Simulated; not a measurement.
# YTiO3: parallel and opposed starts, part 2 of 2

Wanted: the moments of YTiO3 and the energy of each order that was tried.

Plane-wave spin-polarised DFT; first run at PBEsol with U = 3 eV on Ti d; each input names its own settings.

So far, largest site moment (μB): step 2 (start 1: ferro ++++) 0.668; step 3 (run 2 (antiferro ++−−)) 0.660; step 4 (order 3, typed as antiferro +−−+) 0.639; step 5 (run 4 (antiferro q=(1/2,0,0) +−+−−+−+)) 0.646.

### 6. Run 5 (antiferro q=(1/2,0,1/2) +−+−+−−+)

The shells start from the occupation matrices of the lowest run so far, in the hope that the orders share one orbital state.

This order needs a doubled cell of 40 atoms.

This run holds the same structure in another cell (c 5.338 → 7.802 Å, β 90.0 → 43.2°).

input.yaml

```yaml
crystal:
  lattice:
    - [11.3802, 0.0, 0.0]
    - [0.0, 7.613, 0.0]
    - [5.6901, 0.0, 5.3381]
  atoms:
    - { symbol: "Y", position: [0.54722, 0.25, 0.97895] }
    - { symbol: "Y", position: [0.04722, 0.25, 0.97895] }
    - { symbol: "Y", position: [0.97383, 0.75, 0.47895] }
    - { symbol: "Y", position: [0.47383, 0.75, 0.47895] }
    - { symbol: "Y", position: [0.02617, 0.25, 0.52105] }
    - { symbol: "Y", position: [0.52617, 0.25, 0.52105] }
    - { symbol: "Y", position: [0.45278, 0.75, 0.02105] }
    - { symbol: "Y", position: [0.95278, 0.75, 0.02105] }
    - { symbol: Ti, position: [0.25, 0.0, 0.0], spin: 1.0 }
    - { symbol: Ti, position: [0.75, 0.0, 0.0], spin: -1.0 }
    - { symbol: Ti, position: [0.75, 0.0, 0.5], spin: 1.0 }
    - { symbol: Ti, position: [0.25, 0.0, 0.5], spin: -1.0 }
    - { symbol: Ti, position: [0.75, 0.5, 0.5], spin: 1.0 }
    - { symbol: Ti, position: [0.25, 0.5, 0.5], spin: -1.0 }
    - { symbol: Ti, position: [0.25, 0.5, 0.0], spin: -1.0 }
    - { symbol: Ti, position: [0.75, 0.5, 0.0], spin: 1.0 }
[... 20 atom lines left out ...]
    - { symbol: O, position: [0.000135, 0.55824, 0.19031] }
    - { symbol: O, position: [0.500135, 0.55824, 0.19031] }
    - { symbol: O, position: [0.809555, 0.44176, 0.69031] }
    - { symbol: O, position: [0.309555, 0.44176, 0.69031] }
magnetization:
  spin_polarized: true
kpoints:
  mp_grid: { grid: [3, 4, 6] }
hamiltonian:
  xc: pbesol
  hubbard:
    occupation_matrices:
      a4_more:
        matrix:
          - [0.2355, -0.0138, 0.1403, -0.1115, 0.1459]
          - [-0.0138, 0.2204, 0.044, -0.0444, 0.0767]
          - [0.1403, 0.044, 0.359, -0.1847, 0.2228]
          - [-0.1115, -0.0444, -0.1847, 0.4641, -0.2507]
          - [0.1459, 0.0767, 0.2228, -0.2507, 0.3815]
      a4_less:
        matrix:
          - [0.1327, -0.0449, 0.0212, 0.0292, 0.0001]
          - [-0.0449, 0.1848, -0.0114, 0.0104, 0.0263]
          - [0.0212, -0.0114, 0.1289, 0.0515, 0.0005]
          - [0.0292, 0.0104, 0.0515, 0.1702, 0.0203]
          - [0.0001, 0.0263, 0.0005, 0.0203, 0.106]
      a5_more:
        matrix:
          - [0.2355, 0.0138, -0.1403, -0.1115, 0.1459]
          - [0.0138, 0.2204, 0.044, 0.0444, -0.0767]
          - [-0.1403, 0.044, 0.359, 0.1847, -0.2228]
          - [-0.1115, 0.0444, 0.1847, 0.4641, -0.2507]
          - [0.1459, -0.0767, -0.2228, -0.2507, 0.3815]
      a5_less:
        matrix:
          - [0.1327, 0.0449, -0.0212, 0.0292, 0.0001]
          - [0.0449, 0.1848, -0.0114, -0.0104, -0.0263]
          - [-0.0212, -0.0114, 0.1289, -0.0515, -0.0005]
          - [0.0292, -0.0104, -0.0515, 0.1702, 0.0203]
          - [0.0001, -0.0263, -0.0005, 0.0203, 0.106]
      a6_more:
        matrix:
          - [0.2355, 0.0138, 0.1403, -0.1115, -0.1459]
          - [0.0138, 0.2204, -0.044, 0.0444, 0.0767]
          - [0.1403, -0.044, 0.359, -0.1847, -0.2228]
          - [-0.1115, 0.0444, -0.1847, 0.4641, 0.2507]
          - [-0.1459, 0.0767, -0.2228, 0.2507, 0.3815]
      a6_less:
        matrix:
          - [0.1327, 0.0449, 0.0212, 0.0292, -0.0001]
          - [0.0449, 0.1848, 0.0114, -0.0104, 0.0263]
          - [0.0212, 0.0114, 0.1289, 0.0515, -0.0005]
          - [0.0292, -0.0104, 0.0515, 0.1702, -0.0203]
          - [-0.0001, 0.0263, -0.0005, -0.0203, 0.106]
      a7_more:
        matrix:
          - [0.2355, -0.0138, -0.1403, -0.1115, -0.1459]
          - [-0.0138, 0.2204, -0.044, -0.0444, -0.0767]
          - [-0.1403, -0.044, 0.359, 0.1847, 0.2228]
          - [-0.1115, -0.0444, 0.1847, 0.4641, 0.2507]
          - [-0.1459, -0.0767, 0.2228, 0.2507, 0.3815]
      a7_less:
        matrix:
          - [0.1327, -0.0449, -0.0212, 0.0292, -0.0001]
          - [-0.0449, 0.1848, 0.0114, 0.0104, -0.0263]
          - [-0.0212, 0.0114, 0.1289, -0.0515, 0.0005]
          - [0.0292, 0.0104, -0.0515, 0.1702, -0.0203]
          - [-0.0001, -0.0263, 0.0005, -0.0203, 0.106]
    sites:
      - { site: 8, l: d, u_eff: 3.0, starting_ns: [{ spin: up, occupation_matrix: a4_more }, { spin: down, occupation_matrix: a4_less }] }
      - { site: 9, l: d, u_eff: 3.0, starting_ns: [{ spin: up, occupation_matrix: a4_less }, { spin: down, occupation_matrix: a4_more }] }
      - { site: 10, l: d, u_eff: 3.0, starting_ns: [{ spin: up, occupation_matrix: a5_more }, { spin: down, occupation_matrix: a5_less }] }
      - { site: 11, l: d, u_eff: 3.0, starting_ns: [{ spin: up, occupation_matrix: a5_less }, { spin: down, occupation_matrix: a5_more }] }
      - { site: 12, l: d, u_eff: 3.0, starting_ns: [{ spin: up, occupation_matrix: a6_more }, { spin: down, occupation_matrix: a6_less }] }
      - { site: 13, l: d, u_eff: 3.0, starting_ns: [{ spin: up, occupation_matrix: a6_less }, { spin: down, occupation_matrix: a6_more }] }
      - { site: 14, l: d, u_eff: 3.0, starting_ns: [{ spin: up, occupation_matrix: a7_less }, { spin: down, occupation_matrix: a7_more }] }
      - { site: 15, l: d, u_eff: 3.0, starting_ns: [{ spin: up, occupation_matrix: a7_more }, { spin: down, occupation_matrix: a7_less }] }
    projectors: ortho-atomic
scf:
  occupations: { method: fermi_dirac, width: 0.02 }
  lower_state_search: "off"
checkpoint:
  write: ground.run
  compress: false
  write_wavefunctions: false
  write_every: 100000
```

Run with:

```
$ dft run input.yaml --threads 32 --pin off --max-ram 92160MiB --backend cuda --events-out ev --progress --plain --runs-dir out --max-vram 78GiB
```

It took 7.1 s on 1 × NVIDIA GB200 with 32 threads of Arm Neoverse V2, shared host; peak memory 2.5 GiB; 98 s of CPU time.

The run ends antiferromagnetic, with moments up to 0.657 μB, 1.42 meV an atom above the first run in free energy.

### 7. Ranking

Lowest of the starts tried; no proof of the ground state. Ranking, by row:

```csv
typed order,final state,order kept,energy over the lowest (meV an atom),energy (meV a magnetic atom),largest moment (μB),net moment (μB a cell),atoms
ferro ++++,ferromagnetic,yes,0,0,0.668,4,20
antiferro ++--,antiferromagnetic,yes,0.709,3.544,0.66,0,20
"antiferro q=(1/2,0,1/2) +-+-+--+",antiferromagnetic,yes,1.416,7.078,0.657,0,40
"antiferro q=(1/2,0,0) +-+--+-+",antiferromagnetic,yes,1.877,9.384,0.646,0,40
antiferro +--+,antiferromagnetic,yes,2.202,11.01,0.639,0,20
```

### 8. Do the couplings give these energies?

Couplings from a run on the lowest state (constrained moments), the nearest shells, then any above a tenth of the largest J:

| pair | distance (Å) | mean J (meV) | range within the shell (meV) |
| --- | --- | --- | --- |
| Ti–Ti | 3.81 | 0.964 | 0 |
| Ti–Ti | 3.90 | 1.56 | 0 |
| Ti–Ti | 5.34 | -0.0553 | 0 |
| Ti–Ti | 5.45 | 0.0375 | 0.064 |
| Ti–Ti | 5.69 | 0.0388 | 0 |
| Ti–Ti | 6.56 | -0.0150 | 0 |
| Ti–Ti | 6.85 | 0.00206 | 0 |
| Ti–Ti | 7.61 | 0.0061 | 0 |

With E = −Σ J e·e over ordered pairs, summed pair by pair out to 8.68 Å, the orders cost (meV a magnetic atom):

```
                     typed order  self-consistent  from the couplings
                      ferro ++++              0.0                 0.0
                  antiferro ++--              3.5                 4.0
antiferro q=(1/2,0,1/2) +-+-+--+              7.1                 8.2
  antiferro q=(1/2,0,0) +-+--+-+              9.4                10.9
                  antiferro +--+             11.0                13.1
```

### 9. Outcome

```yaml
lowest_state_found: ferromagnetic (typed ferro ++++)
largest_site_moment_in_that_state: 0.668 μB
net_moment_a_cell_in_that_state: 4 μB
next_state: antiferromagnetic, 3.54 meV a magnetic atom higher
```

In words: Of the runs that finished, the ferromagnetic state from the start «ferro ++++» lies lowest, with moments up to 0.668 μB, 3.5 meV a magnetic atom below the next, an antiferromagnetic state. The moments on Ti change by no more than 5 % between the orders, so they keep their size. The couplings rank the orders as the self-consistent runs do; the largest miss is 2.13 meV, on an order at 11.0 meV.

Caveats: Only 5 distinct end states were reached, which is no proof of the ground state: further patterns and wavevectors are not in the ranking. The cell is a database entry; whether it is the phase that this substance takes at low temperature was not checked, so the results belong to this structure alone.

[Logs and program files are shortened in this print: banners, set-up blocks, solver, clock and traceback lines can be left out without a mark of their own.]

[Logs are printed without paths, hosts, clocks, repeated set-up lines and the standing remarks that a program may print on its own settings, such as how far it seeks lower states.]

[Hosts, paths, dates, database ids (printed as entryN), source tags and the programs' standing remarks are cut or masked in the printed files.]

[Where a cell is said to come from a database of computed structures, the database is the Materials Project.]
